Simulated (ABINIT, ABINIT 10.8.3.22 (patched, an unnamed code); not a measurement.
## BaTe (Fm-3m): G0W0 on several meshes in ABINIT

How does the mesh move the gap of BaTe (Fm-3m)?

Method: PBE and many-body steps on it, plane waves, in ABINIT 10.8.3.22 (patched build).

The database entry behind the starting cell differs from later determinations by our own check (about 0.2 % short), so it need not match the best structure at ambient conditions.

## (1) The starting structure

The structure is cubic, space group Fm-3m (No. 225). Conventional cell: a = 6.986 Å, b = 6.986 Å, c = 6.986 Å, α = 90.00°, β = 90.00°, γ = 90.00°. Nearest to Ba lie 6 Te at 3.49 Å. Te has 6 Ba at 3.49 Å nearest. Farther neighbours and most contacts between anions are not listed.

The cell and positions come from the Crystallography Open Database and are kept as given unless a step says otherwise. Spin-orbit coupling is left out unless a step names it.

## (2) Empty states on the mesh, 2×2×2 mesh, 165 bands

This step: ABINIT 10.8.3.22 (patched build); DFT, PBE, plane waves, norm-conserving pseudopotentials.

The sums over transitions need many empty states on a uniform mesh; this step solves for them.

run.abi

```
acell 3*1.0 Angstrom
rprim 
  -0.000000000000 3.493000000000 3.493000000000
  3.493000000000 -0.000000000000 3.493000000000
  3.493000000000 3.493000000000 -0.000000000000
ntypat 2
znucl 56 52
natom 2
typat 1 2
xred 
  0.000000000000 0.000000000000 0.000000000000
  0.500000000000 0.500000000000 0.500000000000
pp_dirpath "pseudos"
pseudos "Ba.upf, Te.upf"
ecut 34
ngkpt 2 2 2
nshiftk 1
shiftk 0 0 0
kptopt 1
chksymbreak 0
iscf -2
irdden 1
istwfk *1
nband 165
nbdbuf 14
tolwfr 1e-09
nstep 60
prtvol 0
indata_prefix "in"
outdata_prefix "out"
tmpdata_prefix "tmp"
```

Command:

```sh
abinit run.abi > log
```

Numbers of over 12 decimals in the logs are rounded to 6 here.

The log of the run:

```text
.Version 10.8.3.22 of ABINIT. v10.8.2 released Aug 2026.

 Symmetries : space group Fm -3 m (#225); Bravais cF (face-center cubic)
[... echo of the input left out ...]
== DATASET  1 ==================================================================
-   mpi_nproc: 1, omp_nthreads: -1 (-1 if OMP is not activated)

--- !DatasetInfo
iteration_state: {dtset: 1, }
dimensions: {natom: 2, nkpt: 3, mband: 165, nsppol: 1, nspinor: 1, nspden: 1, mpw: 5577, }
cutoff_energies: {ecut:  34.0, pawecutdg:  -1.0, }
[...]
2.69094    2.69112    2.69112    2.70736    2.71669    2.71669    2.71669    2.77439
   2.77439    2.77439    2.83749    2.85781    2.85781    2.85781    2.87756    2.87756
   2.87756    2.92362    2.92363    2.92720    2.95408
 prteigrs : prtvol=0 or 1, do not print more k-points.

== END DATASET(S) ==============================================================
================================================================================

 -outvars: echo values of variables after computation  --------
            nband         165
             nkpt           3
          spgroup         225
 [... the other variables as echoed above ...]

 Calculation completed.
```

It took 87 s on 1 MPI rank of Arm Neoverse V1, shared host; peak memory 0.12 GiB.

Numbers from this step:

* gap: 1.541 eV
* k of the valence top: 0, 0, 0
* k of the conduction bottom: 0.5, 0.5, 0
* least direct gap: 1.914 eV
* k points computed: 3
* lowest point of the top converged band, above the valence top: 70.2889 eV

On this mesh the gap is 1.541 eV.

The density comes from a self-consistent run that is not shown.

## (3) Screening, 2×2×2 mesh, 69 bands, screening to 114.3 eV

The RPA dielectric matrix is built and inverted for each q.

This step: RPA screening on PBE, plane waves, norm-conserving pseudopotentials.

run.abi: that of step 2 with these lines changed.

```diff
@@ -20,10 +20,11 @@
 chksymbreak 0
-iscf -2
-irdden 1
 istwfk *1
-nband 165
-nbdbuf 14
-tolwfr 1e-09
-nstep 60
-prtvol 0
+occopt 1
+irdwfk 1
+optdriver 3
+nband 69
+ecuteps 4.2
+inclvkb 2
+awtr 1
+symchi 1
 indata_prefix "in"
```

Command:

```sh
abinit run.abi > log
```

The log of the run:

```text
.Version 10.8.3.22 of ABINIT. v10.8.2 released Aug 2026.

 Symmetries : space group Fm -3 m (#225); Bravais cF (face-center cubic)
[... echo of the input left out ...]
== DATASET  1 ==================================================================
-   mpi_nproc: 1, omp_nthreads: -1 (-1 if OMP is not activated)

--- !DatasetInfo
iteration_state: {dtset: 1, }
dimensions: {natom: 2, nkpt: 3, mband: 69, nsppol: 1, nspinor: 1, nspden: 1, mpw: 5577, }
cutoff_energies: {ecut:  34.0, pawecutdg:  -1.0, }
electrons: {nelect:   2.60000000E+01, charge:   0.00000000E+00, occopt:   1.00000000E+00, tsmear:   1.00000000E-02, }

 SCREENING: Calculation of the susceptibility and dielectric matrices

 Based on a program developped by R.W. Godby, V. Olevano, G. Onida, and L. Reining.
 Incorporated in ABINIT by V. Olevano, G.-M. Rignanese, and M. Torrent.
.Using double precision arithmetic ; gwpc =  8

[... cell and pseudopotentials left out ...]
--------------------------------------------------------------------------------

 ==== K-mesh for the wavefunctions ====
 Number of points in the irreducible wedge :     3
[... list of points left out ...]
 Together with 48 symmetry operations and time-reversal symmetry
 yields     8 points in the full Brillouin Zone.

 ==== Q-mesh for the screening function ====
 Number of points in the irreducible wedge :     3
[... list of points left out ...]
 Together with 48 symmetry operations and time-reversal symmetry
 yields     8 points in the full Brillouin Zone.

 setmesh: FFT mesh size selected  =    36x   36x   36
          total number of points  =        46656

 vcoul_init : cutoff-mode = AUXILIARY_FUNCTION
 q-points for optical limit:   1
     1)      0.000010    0.000020    0.000030

- screening: taking advantage of time-reversal symmetry
- Maximum band index for partially occupied states nbvw = 13
- Remaining bands to be divided among processors   nbcw = 56
- Number of bands treated by each node ~56

 Number of electrons calculated from density =   26.0000; Expected =   26.0000
 average of density, n =  0.045201
 r_s =    1.7415
 omega_plasma =   20.5084 [eV]

 calculating chi0 at frequencies [eV] :
  1    0.000000E+00    0.000000E+00
  2    0.000000E+00    2.050837E+01

--------------------------------------------------------------------------------
  q-point number  1        q = ( 0.000000, 0.000000, 0.000000) [r.l.u.]
--------------------------------------------------------------------------------
[... chi0 elements left out ...]
 For q-point:  0.000010 0.000020 0.000030
  dielectric constant =  11.4463
  dielectric constant without local fields =  13.8443

  Average fulfillment of the sum rule on Im[epsilon] for q-point    1 :     58.53  [%]
[... wings left out ...]
  q-point number  2        q = ( 0.500000, 0.000000, 0.000000) [r.l.u.]
--------------------------------------------------------------------------------
[... chi0 elements left out ...]
  Average fulfillment of the sum rule on Im[epsilon] for q-point    2 :     67.51  [%]

 [... 1 further q-points ...]
```

Run time: 12 s. Hardware: 1 MPI rank; peak memory 0.25 GiB.

This step gave:

| Item | Value |
| --- | --- |
| ε∞ with local fields, on this mesh, along the program's q direction | 11.45 |
| the same without local fields | 13.84 |
| plasma frequency | 20.51 eV |
| plane waves in the screening matrix | 259 |

Local fields lower ε∞ by 17 %. On a Γ-centred mesh this coarse the value itself is usually too large, while a short band sum pulls it down.

## (4) 2×2×2

The self-energy is evaluated for the states that the input lists, and the levels follow from it, in one-shot runs by the linearised quasiparticle equation.

This step: G0W0 on PBE, plane waves, norm-conserving pseudopotentials.

run.abi: that of step 3 with these lines changed.

```diff
@@ -23,8 +23,17 @@
 irdwfk 1
-optdriver 3
+optdriver 4
 nband 69
+gwcalctyp 0
+ecutsigx 34
+symsigma 1
+nkptgw 2
+kptgw 
+  0.0000000000 0.0000000000 0.0000000000
+  0.5000000000 0.5000000000 0.0000000000
+bdgw 
+  11 17
+  12 15
 ecuteps 4.2
-inclvkb 2
-awtr 1
-symchi 1
+irdscr 1
+ppmodel 1
 indata_prefix "in"
```

Command:

```sh
abinit run.abi > log
```

The log of the run:

```text
.Version 10.8.3.22 of ABINIT. v10.8.2 released Aug 2026.

 Symmetries : space group Fm -3 m (#225); Bravais cF (face-center cubic)
[... echo of the input left out ...]
== DATASET  1 ==================================================================
-   mpi_nproc: 1, omp_nthreads: -1 (-1 if OMP is not activated)

--- !DatasetInfo
iteration_state: {dtset: 1, }
dimensions: {natom: 2, nkpt: 3, mband: 69, nsppol: 1, nspinor: 1, nspden: 1, mpw: 5577, }
cutoff_energies: {ecut:  34.0, pawecutdg:  -1.0, }
electrons: {nelect:   2.60000000E+01, charge:   0.00000000E+00, occopt:   1.00000000E+00, tsmear:   1.00000000E-02, }

 SIGMA: Calculation of the GW corrections

 Based on a program developped by R.W. Godby, V. Olevano, G. Onida, and L. Reining.
 Incorporated in ABINIT by V. Olevano, G.-M. Rignanese, and M. Torrent.
.Using double precision arithmetic ; gwpc =  8

[... cell and pseudopotentials left out ...]
--------------------------------------------------------------------------------

 ==== K-mesh for the wavefunctions ====
 Number of points in the irreducible wedge :     3
[... list of points left out ...]
 Together with 48 symmetry operations and time-reversal symmetry
 yields     8 points in the full Brillouin Zone.

 ==== Q-mesh for screening function ====
 Number of points in the irreducible wedge :     3
[... list of points left out ...]
 Together with 48 symmetry operations and time-reversal symmetry
 yields     8 points in the full Brillouin Zone.

 vcoul_init : cutoff-mode = AUXILIARY_FUNCTION
 q-points for optical limit:   1
     1)      0.000010    0.000020    0.000030
 setmesh: FFT mesh size selected  =    50x   50x   50
          total number of points  =       125000

 Number of electrons calculated from density =   26.0000; Expected =   26.0000
 average of density, n =  0.045201
 r_s =    1.7415
 omega_plasma =   20.5084 [eV]

 === KS Band Gaps ===
  >>>> For spin  1
   Minimum direct gap =   1.9141 [eV], located at k-point      :   0.5000  0.5000  0.0000
   Fundamental gap    =   1.5408 [eV], Top of valence bands at :   0.0000  0.0000  0.0000
                                       Bottom of conduction at :   0.5000  0.5000  0.0000
 SIGMA fundamental parameters:
 PLASMON POLE MODEL  1
 number of plane-waves for SigmaX                 5577
 number of plane-waves for SigmaC and W            259
 number of plane-waves for wavefunctions          5577
 number of bands                                    69
 number of independent spin polarizations            1
 number of spinorial components                      1
 number of k-points in IBZ                           3
 number of q-points in IBZ                           3
 number of symmetry operations                      48
 number of k-points in BZ                            8
 number of q-points in BZ                            8
 number of frequencies for dSigma/dE                 9
 frequency step for dSigma/dE [eV]                0.25
 number of omega for Sigma on real axis              0
 max omega for Sigma on real axis  [eV]           0.00
 zcut for avoiding poles [eV]                     0.10

 EPSILON^-1 parameters (SCR file):
 dimension of the eps^-1 matrix on file            259
 dimension of the eps^-1 matrix used               259
 number of plane-waves for wavefunctions          5577
 number of bands                                    69
 number of q-points in IBZ                           3
 number of frequencies                               2
 number of real frequencies                          1
 number of imag frequencies                          1

 matrix elements of self-energy operator (all in [eV])

 Perturbative Calculation

--- !SelfEnergy_ee
iteration_state: {dtset: 1, }
kpoint     : [   0.000,    0.000,    0.000, ]
spin       : 1
KS_gap     :    2.952
QP_gap     :    4.024
Delta_QP_KS:    1.073
data: !SigmaeeData |
     Band     E0 <VxcDFT>   SigX SigC(E0)      Z dSigC/dE  Sig(E)    E-E0       E
       11   3.636 -11.650 -14.560   2.083   0.798  -0.253 -12.310  -0.660   2.975
       12   3.636 -11.650 -14.560   2.083   0.798  -0.253 -12.310  -0.660   2.975
       13   3.636 -11.650 -14.560   2.083   0.798  -0.253 -12.310  -0.660   2.975
       14   6.588  -8.112  -4.136  -3.474   0.821  -0.218  -7.700   0.412   7.000
       15   6.594  -8.447  -4.047  -3.553   0.813  -0.230  -7.759   0.688   7.282
       16   6.594  -8.447  -4.047  -3.553   0.813  -0.230  -7.759   0.688   7.282
       17   6.594  -8.447  -4.047  -3.553   0.813  -0.230  -7.759   0.688   7.282

--- !SelfEnergy_ee
iteration_state: {dtset: 1, }
kpoint     : [   0.500,    0.500,    0.000, ]
spin       : 1
KS_gap     :    1.914
QP_gap     :    3.040
Delta_QP_KS:    1.126
data: !SigmaeeData |
     Band     E0 <VxcDFT>   SigX SigC(E0)      Z dSigC/dE  Sig(E)    E-E0       E
       12   3.263 -11.355 -14.238   2.054   0.797  -0.255 -12.016  -0.661   2.602
       13   3.263 -11.355 -14.238   2.054   0.797  -0.255 -12.016  -0.661   2.602
       14   5.177  -7.544  -3.643  -3.331   0.817  -0.224  -7.079   0.465   5.641
       15   8.114 -10.441  -5.557  -3.566   0.812  -0.232  -9.371   1.070   9.184

== END DATASET(S) ==============================================================
================================================================================

 -outvars: echo values of variables after computation  --------
           etotal      0.0000000000E+00
            nband          69
             nkpt           3
          spgroup         225
 [... the other variables as echoed above ...]

 Calculation completed.
```

The job ended after 13 s (1 MPI rank; peak memory 0.28 GiB).

Numbers from this step:

```
G0W0 gap on the points computed              : 2.666 eV
starting gap on the mesh                     : 1.541 eV
k of the valence top                         : 0, 0, 0
k of the conduction bottom                   : 0.5, 0.5, 0
Z at the valence top                         : 0.798
Z at the conduction bottom                   : 0.817
least direct G0W0 gap on the computed points : 3.039 eV
```

The gap on the mesh goes from 1.54 eV to 2.67 eV, a correction of +1.13 eV.

## (5) Empty states on the mesh, 4×4×4 mesh, 75 bands

This step: DFT, PBE, plane waves, norm-conserving pseudopotentials.

run.abi: that of step 4 with these lines changed.

```diff
@@ -15,3 +15,3 @@
 ecut 34
-ngkpt 2 2 2
+ngkpt 4 4 4
 nshiftk 1
@@ -20,20 +20,10 @@
 chksymbreak 0
+iscf -2
+irdden 1
 istwfk *1
-occopt 1
-irdwfk 1
-optdriver 4
-nband 69
-gwcalctyp 0
-ecutsigx 34
-symsigma 1
-nkptgw 2
-kptgw 
-  0.0000000000 0.0000000000 0.0000000000
-  0.5000000000 0.5000000000 0.0000000000
-bdgw 
-  11 17
-  12 15
-ecuteps 4.2
-irdscr 1
-ppmodel 1
+nband 75
+nbdbuf 6
+tolwfr 1e-09
+nstep 60
+prtvol 0
 indata_prefix "in"
```

Command:

```sh
abinit run.abi > log
```

The log of the run:

```text
.Version 10.8.3.22 of ABINIT. v10.8.2 released Aug 2026.

 Symmetries : space group Fm -3 m (#225); Bravais cF (face-center cubic)
[... echo of the input left out ...]
== DATASET  1 ==================================================================
-   mpi_nproc: 1, omp_nthreads: -1 (-1 if OMP is not activated)

--- !DatasetInfo
iteration_state: {dtset: 1, }
dimensions: {natom: 2, nkpt: 8, mband: 75, nsppol: 1, nspinor: 1, nspden: 1, mpw: 5577, }
cutoff_energies: {ecut:  34.0, pawecutdg:  -1.0, }
[...]
1.22117    1.22117    1.25812    1.25812    1.25812    1.28131    1.28131    1.32114
   1.43847    1.43847    1.43847    1.50426    1.50426    1.64837    1.64837    1.64837
   1.71590    1.78131    1.78342
 prteigrs : prtvol=0 or 1, do not print more k-points.

== END DATASET(S) ==============================================================
================================================================================

 -outvars: echo values of variables after computation  --------
            nband          75
             nkpt           8
          spgroup         225
 [... the other variables as echoed above ...]

 Calculation completed.
```

Elapsed: 71 s, on 1 MPI rank; peak memory 0.12 GiB.

This step gave:

```
gap                                                           : 1.541 eV
k of the valence top                                          : 0, 0, 0
k of the conduction bottom                                    : 0.5, 0.5, 0
least direct gap                                              : 1.914 eV
k points computed                                             : 8
lowest point of the top converged band, above the valence top : 36.95 eV
```

On this mesh the gap is 1.541 eV.

## (6) Screening, 4×4×4 mesh, 69 bands, screening to 114.3 eV

This step: RPA screening on PBE, plane waves, norm-conserving pseudopotentials.

run.abi: that of step 5 with these lines changed.

```diff
@@ -20,10 +20,11 @@
 chksymbreak 0
-iscf -2
-irdden 1
 istwfk *1
-nband 75
-nbdbuf 6
-tolwfr 1e-09
-nstep 60
-prtvol 0
+occopt 1
+irdwfk 1
+optdriver 3
+nband 69
+ecuteps 4.2
+inclvkb 2
+awtr 1
+symchi 1
 indata_prefix "in"
```

Command:

```sh
abinit run.abi > log
```

The log of the run:

```text
.Version 10.8.3.22 of ABINIT. v10.8.2 released Aug 2026.

 Symmetries : space group Fm -3 m (#225); Bravais cF (face-center cubic)
[... echo of the input left out ...]
== DATASET  1 ==================================================================
-   mpi_nproc: 1, omp_nthreads: -1 (-1 if OMP is not activated)

--- !DatasetInfo
iteration_state: {dtset: 1, }
dimensions: {natom: 2, nkpt: 8, mband: 69, nsppol: 1, nspinor: 1, nspden: 1, mpw: 5577, }
cutoff_energies: {ecut:  34.0, pawecutdg:  -1.0, }
electrons: {nelect:   2.60000000E+01, charge:   0.00000000E+00, occopt:   1.00000000E+00, tsmear:   1.00000000E-02, }

 SCREENING: Calculation of the susceptibility and dielectric matrices

 Based on a program developped by R.W. Godby, V. Olevano, G. Onida, and L. Reining.
 Incorporated in ABINIT by V. Olevano, G.-M. Rignanese, and M. Torrent.
.Using double precision arithmetic ; gwpc =  8

[... cell and pseudopotentials left out ...]
--------------------------------------------------------------------------------

 ==== K-mesh for the wavefunctions ====
 Number of points in the irreducible wedge :     8
[... list of points left out ...]
 Together with 48 symmetry operations and time-reversal symmetry
 yields    64 points in the full Brillouin Zone.

 ==== Q-mesh for the screening function ====
 Number of points in the irreducible wedge :     8
[... list of points left out ...]
 Together with 48 symmetry operations and time-reversal symmetry
 yields    64 points in the full Brillouin Zone.

 setmesh: FFT mesh size selected  =    36x   36x   36
          total number of points  =        46656

 vcoul_init : cutoff-mode = AUXILIARY_FUNCTION
 q-points for optical limit:   1
     1)      0.000010    0.000020    0.000030

- screening: taking advantage of time-reversal symmetry
- Maximum band index for partially occupied states nbvw = 13
- Remaining bands to be divided among processors   nbcw = 56
- Number of bands treated by each node ~56

 Number of electrons calculated from density =   26.0000; Expected =   26.0000
 average of density, n =  0.045201
 r_s =    1.7415
 omega_plasma =   20.5084 [eV]

 calculating chi0 at frequencies [eV] :
  1    0.000000E+00    0.000000E+00
  2    0.000000E+00    2.050837E+01

--------------------------------------------------------------------------------
  q-point number  1        q = ( 0.000000, 0.000000, 0.000000) [r.l.u.]
--------------------------------------------------------------------------------
[... chi0 elements left out ...]
 For q-point:  0.000010 0.000020 0.000030
  dielectric constant =   6.1638
  dielectric constant without local fields =   7.3065

  Average fulfillment of the sum rule on Im[epsilon] for q-point    1 :     58.74  [%]
[... wings left out ...]
  q-point number  2        q = ( 0.250000, 0.000000, 0.000000) [r.l.u.]
--------------------------------------------------------------------------------
[... chi0 elements left out ...]
  Average fulfillment of the sum rule on Im[epsilon] for q-point    2 :     73.68  [%]

 [... 6 further q-points ...]
```

It took 1.7 min on 1 MPI rank; peak memory 0.53 GiB.

This step gave:

```yaml
eps_infinity_with_local_fields_on_this_mesh_along_the_program_s_q_direction: 6.164
the_same_without_local_fields: 7.306
plasma_frequency: 20.51 eV
plane_waves_in_the_screening_matrix: 259
```

(Continued in part 2 of 2.)

[Paths, hosts, dates, memory and timing lines, banners, echoed tables and standing remarks are left out of the program output.]

[Logs are printed without paths, hosts, clocks, repeated set-up lines and the standing remarks that a program may print on its own settings, such as how far it seeks lower states.]

[Runs of the session that timed out or met a known fault of the program may be left out.]

[Hosts, paths, dates, database ids (printed as entryN), source tags and the programs' standing remarks are cut or masked in the printed files.]

[G0W0 gaps are taken among the corrected bands and points alone; a level outside them can change the order at an edge.]

[Where the unnamed code stands beside ABINIT at settings called matched, ABINIT's density can come from a denser mesh and the files from another edition; pairs whose starting gaps differed by over 0.03 eV were left out, so agreement reads better than it is.]
